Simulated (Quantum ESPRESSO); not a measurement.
# MgS (Niningerite): band edges, effective masses and transport, part 2 of 4

How do electrons and holes move in MgS (Niningerite)? Find the band edges, their curvature and the transport coefficients against doping.

Quantum ESPRESSO 7.5; DFT PBEsol, scalar-relativistic, plane waves, PseudoDojo norm-conserving pseudopotentials.

So far, gap on the ground-state mesh (eV): step 2 (a first look on a coarse mesh) 2.70.

### Step 3. Ground state

The self-consistent density of the unstrained cell, on which its band runs build.

scf.in

```
 &control
    calculation='scf',
    prefix='x',
    outdir='./tmp',
    pseudo_dir='./pseudo',
    tprnfor=.true.,
    tstress=.true.,
 /
 &system
    ibrav=0,
    nat=2,
    ntyp=2,
    ecutwfc=84.0,
    occupations='fixed',
    nbnd=10,
 /
 &electrons
    conv_thr=1.0d-12,
    mixing_beta=0.7,
    electron_maxstep=100,
 /
ATOMIC_SPECIES
 Mg     24.3050  Mg.upf
 S      32.0600  S.upf
CELL_PARAMETERS angstrom
     0.000000000    2.601650000    2.601650000
     2.601650000    0.000000000    2.601650000
     2.601650000    2.601650000    0.000000000
ATOMIC_POSITIONS crystal
 Mg     0.000000000   0.000000000   0.000000000
 S      0.500000000   0.500000000   0.500000000
K_POINTS automatic
 8 8 8 0 0 0
```

The run is started by

```bash
> OMP_NUM_THREADS=1 mpirun -n 4 pw.x -nk 4 -in scf.in > scf.out
```

The log of the run:

```text
[banner, memory and clock lines left out]
Program PWSCF v.7.5

     Message from routine setup:
     using ibrav=0 with symmetry is DISCOURAGED, use correct ibrav instead

     G-vector sticks info

     bravais-lattice index     =            0
     lattice parameter (alat)  =       6.9528  a.u.
     unit-cell volume          =     237.6694 (a.u.)^3
     number of atoms/cell      =            2
     number of atomic types    =            2
     number of electrons       =        16.00
     number of Kohn-Sham states=           10
     kinetic-energy cutoff     =      84.0000  Ry
     charge density cutoff     =     336.0000  Ry
     scf convergence threshold =      1.0E-12
     mixing beta               =       0.7000
     number of iterations used =            8  plain     mixing
     Exchange-correlation= PBESOL
                           (   1   4  10   8   0   0   0)

     celldm(1)=   6.952848  celldm(2)=   0.000000  celldm(3)=   0.000000
     celldm(4)=   0.000000  celldm(5)=   0.000000  celldm(6)=   0.000000

     crystal axes: (cart. coord. in units of alat)
               a(1) = (   0.000000   0.707107   0.707107 )
               a(2) = (   0.707107   0.000000   0.707107 )
               a(3) = (   0.707107   0.707107   0.000000 )

     reciprocal axes: (cart. coord. in units 2 pi/alat)
               b(1) = ( -0.707107  0.707107  0.707107 )
               b(2) = (  0.707107 -0.707107  0.707107 )
               b(3) = (  0.707107  0.707107 -0.707107 )

     PseudoPot. # 1 for Mg read from file:
     ./pseudo/Mg.upf
     Pseudo is Norm-conserving, Zval = 10.0
     Using radial grid of 1510 points,  4 beta functions with:
                l(1) =   0
                l(2) =   0
                l(3) =   1
                l(4) =   1

     PseudoPot. # 2 for S  read from file:
     ./pseudo/S.upf
     Pseudo is Norm-conserving + core correction, Zval =  6.0
     Using radial grid of 1146 points,  6 beta functions with:
                l(1) =   0
                l(2) =   0
                l(3) =   1
                l(4) =   1
                l(5) =   2
                l(6) =   2

     atomic species   valence    mass     pseudopotential
     Mg               10.00    24.30500     Mg( 1.00)
     S                 6.00    32.06000     S ( 1.00)

     48 Sym. Ops., with inversion, found

   Cartesian axes

     site n.     atom                  positions (alat units)
         1        Mg     tau(   1) = (   0.0000000   0.0000000   0.0000000  )
         2        S      tau(   2) = (   0.7071068   0.7071068   0.7071068  )

     number of k points=    29
                       cart. coord. in units 2pi/alat
        k(    1) = (   0.0000000   0.0000000   0.0000000), wk =   0.0039062
        k(    2) = (   0.0883883   0.0883883  -0.0883883), wk =   0.0312500
        k(    3) = (   0.1767767   0.1767767  -0.1767767), wk =   0.0312500
        k(    4) = (   0.2651650   0.2651650  -0.2651650), wk =   0.0312500
        k(    5) = (  -0.3535534  -0.3535534   0.3535534), wk =   0.0156250
        k(    6) = (   0.1767767   0.0000000   0.0000000), wk =   0.0234375
        k(    7) = (   0.2651650   0.0883883  -0.0883883), wk =   0.0937500
        k(    8) = (   0.3535534   0.1767767  -0.1767767), wk =   0.0937500
        k(    9) = (  -0.2651650  -0.4419417   0.4419417), wk =   0.0937500
        k(   10) = (  -0.1767767  -0.3535534   0.3535534), wk =   0.0937500
        k(   11) = (  -0.0883883  -0.2651650   0.2651650), wk =   0.0937500
        k(   12) = (   0.0000000  -0.1767767   0.1767767), wk =   0.0468750
        k(   13) = (   0.3535534   0.0000000   0.0000000), wk =   0.0234375
        k(   14) = (   0.4419417   0.0883883  -0.0883883), wk =   0.0937500
        k(   15) = (  -0.1767767  -0.5303301   0.5303301), wk =   0.0937500
        k(   16) = (  -0.0883883  -0.4419417   0.4419417), wk =   0.0937500
[...]
k(   22) = (   0.3535534   0.1767767   0.0000000), wk =   0.0937500
        k(   23) = (  -0.2651650  -0.4419417   0.6187184), wk =   0.1875000
        k(   24) = (  -0.1767767  -0.3535534   0.5303301), wk =   0.0937500
        k(   25) = (  -0.1767767  -0.5303301   0.7071068), wk =   0.0937500
        k(   26) = (  -0.0883883  -0.4419417   0.6187184), wk =   0.1875000
        k(   27) = (   0.0000000  -0.3535534   0.5303301), wk =   0.0937500
        k(   28) = (  -0.7071068   0.1767767  -0.0000000), wk =   0.0468750
        k(   29) = (  -0.7071068   0.3535534   0.0000000), wk =   0.0234375

     Dense  grid:    24693 G-vectors     FFT dimensions: (  45,  45,  45)

     Initial potential from superposition of free atoms

     starting charge      15.9992, renormalised to      16.0000
     Starting wfcs are    9 randomized atomic wfcs +    1 random wfcs

     per-process dynamical memory:    23.6 Mb

     Self-consistent Calculation

     iteration #  1     ecut=    84.00 Ry     beta= 0.70
     Davidson diagonalization with overlap
     ethr =  1.00E-02,  avg # of iterations =  5.0

     Threshold (ethr) on eigenvalues was too large:
     Diagonalizing with lowered threshold

     Davidson diagonalization with overlap
     ethr =  5.25E-04,  avg # of iterations =  1.4

     total energy              =    -140.83903374 Ry
     estimated scf accuracy    <       0.08157228 Ry

     iteration #  2     ecut=    84.00 Ry     beta= 0.70
     Davidson diagonalization with overlap
     ethr =  5.10E-04,  avg # of iterations =  2.3

     total energy              =    -140.86005717 Ry
     estimated scf accuracy    <       0.01416718 Ry

     iteration #  3     ecut=    84.00 Ry     beta= 0.70
     Davidson diagonalization with overlap
     ethr =  8.85E-05,  avg # of iterations =  2.6

     total energy              =    -140.86256680 Ry
     estimated scf accuracy    <       0.00025819 Ry

     iteration #  4     ecut=    84.00 Ry     beta= 0.70
     Davidson diagonalization with overlap
     ethr =  1.61E-06,  avg # of iterations =  4.9

     total energy              =    -140.86258765 Ry
     estimated scf accuracy    <       0.00001790 Ry

     iteration #  5     ecut=    84.00 Ry     beta= 0.70
     Davidson diagonalization with overlap
     ethr =  1.12E-07,  avg # of iterations =  2.0

     total energy              =    -140.86259012 Ry
     estimated scf accuracy    <       0.00000045 Ry

     iteration #  6     ecut=    84.00 Ry     beta= 0.70
     Davidson diagonalization with overlap
     ethr =  2.82E-09,  avg # of iterations =  2.7

     total energy              =    -140.86259031 Ry
     estimated scf accuracy    <       0.00000013 Ry

     iteration #  7     ecut=    84.00 Ry     beta= 0.70
     Davidson diagonalization with overlap
     ethr =  8.14E-10,  avg # of iterations =  2.0

     total energy              =    -140.86259033 Ry
     estimated scf accuracy    <          9.2E-10 Ry

     iteration #  8     ecut=    84.00 Ry     beta= 0.70
     Davidson diagonalization with overlap
     ethr =  5.72E-12,  avg # of iterations =  3.4

     total energy              =    -140.86259033 Ry
     estimated scf accuracy    <          1.3E-09 Ry

     iteration #  9     ecut=    84.00 Ry     beta= 0.70
     Davidson diagonalization with overlap
     ethr =  5.72E-12,  avg # of iterations =  2.0

     total energy              =    -140.86259033 Ry
     estimated scf accuracy    <          6.3E-11 Ry

     iteration # 10     ecut=    84.00 Ry     beta= 0.70
     Davidson diagonalization with overlap
     ethr =  3.91E-13,  avg # of iterations =  2.0

     End of self-consistent calculation

          k = 0.0000 0.0000 0.0000 (  3119 PWs)   bands (ev):

   -68.0909 -35.0342 -35.0342 -35.0342  -6.3669   6.3117   6.3117   6.3117
     9.9013  14.1543

          k = 0.0884 0.0884-0.0884 (  3080 PWs)   bands (ev):

   -68.0909 -35.0352 -35.0344 -35.0344  -6.2135   5.2437   6.2100   6.2100
    10.7129  13.8260

          k = 0.1768 0.1768-0.1768 (  3080 PWs)   bands (ev):

   -68.0908 -35.0376 -35.0347 -35.0347  -5.7982   3.4671   5.9887   5.9887
    11.1388  14.0256

          k = 0.2652 0.2652-0.2652 (  3085 PWs)   bands (ev):

   -68.0907 -35.0400 -35.0350 -35.0350  -5.2900   2.0101   5.7942   5.7942
    10.8497  13.3576

          k =-0.3536-0.3536 0.3536 (  3100 PWs)   bands (ev):

   -68.0906 -35.0410 -35.0351 -35.0351  -5.0368   1.4249   5.7200   5.7200
    10.7062  13.1098

          k = 0.1768 0.0000 0.0000 (  3099 PWs)   bands (ev):

   -68.0909 -35.0351 -35.0346 -35.0346  -6.1633   5.2840   5.9823   5.9823
    11.0639  13.1830

          k = 0.2652 0.0884-0.0884 (  3092 PWs)   bands (ev):

   -68.0908 -35.0369 -35.0350 -35.0349  -5.8366   3.9611   5.6940   5.7483
    11.7045  13.0129

          k = 0.3536 0.1768-0.1768 (  3083 PWs)   bands (ev):

   -68.0907 -35.0392 -35.0353 -35.0353  -5.3531   2.5141   5.3872   5.5129
    11.4699  12.8314

          k =-0.2652-0.4419 0.4419 (  3087 PWs)   bands (ev):

   -68.0906 -35.0405 -35.0357 -35.0354  -4.9926   1.6665   5.0642   5.5162
    11.3450  12.5280

          k =-0.1768-0.3536 0.3536 (  3091 PWs)   bands (ev):

   -68.0906 -35.0402 -35.0358 -35.0351  -5.0766   1.8543   4.9375   5.6990
    11.5156  12.7068

          k =-0.0884-0.2652 0.2652 (  3087 PWs)   bands (ev):

   -68.0907 -35.0384 -35.0356 -35.0347  -5.5200   2.9532   5.0895   5.9808
    11.8500  13.3767

          k = 0.0000-0.1768 0.1768 (  3080 PWs)   bands (ev):

   -68.0908 -35.0364 -35.0350 -35.0344  -5.9727   4.3377   5.5883   6.2067
    11.5772  13.3994

          k = 0.3536 0.0000 0.0000 (  3066 PWs)   bands (ev):

   -68.0907 -35.0373 -35.0355 -35.0355  -5.6209   3.7262   5.3293   5.3293
    11.2405  11.8031

          k = 0.4419 0.0884-0.0884 (  3087 PWs)   bands (ev):

   -68.0906 -35.0387 -35.0360 -35.0359  -5.2317   2.8706   4.8154   5.0991
    10.7079  11.8722

          k =-0.1768-0.5303 0.5303 (  3097 PWs)   bands (ev):

   -68.0906 -35.0397 -35.0368 -35.0359  -4.8730   2.2210   4.0732   5.0946
    10.6241  12.9499

          k =-0.0884-0.4419 0.4419 (  3095 PWs)   bands (ev):

   -68.0905 -35.0396 -35.0375 -35.0356  -4.8181   2.1833   3.6257   5.3169
    11.0344  13.6229

          k = 0.0000-0.3536 0.3536 (  3102 PWs)   bands (ev):

[...]
k = 0.5303-0.0000 0.0000 (  3082 PWs)   bands (ev):

[...]
k =-0.0884-0.6187 0.6187 (  3094 PWs)   bands (ev):

[...]
k = 0.0000-0.5303 0.5303 (  3100 PWs)   bands (ev):

[...]
k =-0.7071 0.0000 0.0000 (  3058 PWs)   bands (ev):

[...]
k = 0.3536 0.1768 0.0000 (  3080 PWs)   bands (ev):

   -68.0907 -35.0381 -35.0359 -35.0351  -5.4740   3.2018   4.8345   5.6295
    12.0297  12.6756

          k =-0.2652-0.4419 0.6187 (  3085 PWs)   bands (ev):

   -68.0906 -35.0394 -35.0366 -35.0355  -5.0455   2.3526   4.2888   5.3123
    11.8497  12.5783

          k =-0.1768-0.3536 0.5303 (  3086 PWs)   bands (ev):

   -68.0906 -35.0400 -35.0368 -35.0357  -4.8401   1.9551   4.1434   5.1491
    11.8070  12.2887

          k =-0.1768-0.5303 0.7071 (  3106 PWs)   bands (ev):

   -68.0906 -35.0394 -35.0369 -35.0362  -4.9052   2.5091   4.2431   4.7020
    10.5847  11.9414

          k =-0.0884-0.4419 0.6187 (  3100 PWs)   bands (ev):

   -68.0905 -35.0393 -35.0378 -35.0364  -4.6943   2.4949   3.4434   4.5434
    10.9421  13.0961

          k = 0.0000-0.3536 0.5303 (  3094 PWs)   bands (ev):

   -68.0905 -35.0390 -35.0380 -35.0360  -4.7599   2.5606   3.2762   4.8435
    11.4844  13.3982

          k =-0.7071 0.1768-0.0000 (  3106 PWs)   bands (ev):

   -68.0905 -35.0397 -35.0373 -35.0368  -4.6424   2.3179   4.0288   4.2307
    10.0424  11.6742

          k =-0.7071 0.3536 0.0000 (  3112 PWs)   bands (ev):

   -68.0905 -35.0385 -35.0385 -35.0368  -4.6184   3.0382   3.0382   3.9232
    11.5168  14.1405

     highest occupied, lowest unoccupied level (ev):     6.3117    9.0143

!    total energy              =    -140.86259033 Ry
     estimated scf accuracy    <          7.3E-13 Ry

     The total energy is the sum of the following terms:
     one-electron contribution =     -86.46908044 Ry
     hartree contribution      =      44.33234298 Ry
     xc contribution           =     -22.01237634 Ry
     ewald contribution        =     -76.71347653 Ry

     convergence has been achieved in  10 iterations

     Forces acting on atoms (cartesian axes, Ry/au):

     atom    1 type  1   force =    -0.00000000   -0.00000000    0.00000000
     atom    2 type  2   force =     0.00000000    0.00000000    0.00000000

     Total force =     0.000000     Total SCF correction =     0.000000

     Computing stress (Cartesian axis) and pressure

          total   stress  (Ry/bohr**3)                   (kbar)     P=       -8.86
  -0.00006021   0.00000000   0.00000000           -8.86        0.00        0.00
   0.00000000  -0.00006021   0.00000000            0.00       -8.86        0.00
   0.00000000   0.00000000  -0.00006021            0.00        0.00       -8.86

     XML data file, charge density, pseudopotentials, collected wavefunctions
```

The job ended after 7 s (4 MPI ranks of Arm Neoverse V1, shared host; peak memory 0.08 GiB; 28 s of CPU time).

Numbers from this step:

* free energy: -1916.5332 eV
* energy per atom: -958.2666 eV
* pressure: -0.8860 GPa
* gap on the ground-state mesh: 2.703 eV

At this level the gap is 2.70 eV on the k-mesh of the self-consistent run, which can miss the band edges.

[end of part 2 of 4]

[Launcher and loader lines and one remark on files are left out of these logs.]

[Logs are printed without paths, hosts, clocks, repeated set-up lines and the standing remarks that a program may print on its own settings, such as how far it seeks lower states.]

[Hosts, paths, dates, database ids (printed as entryN), source tags and the programs' standing remarks are cut or masked in the printed files.]
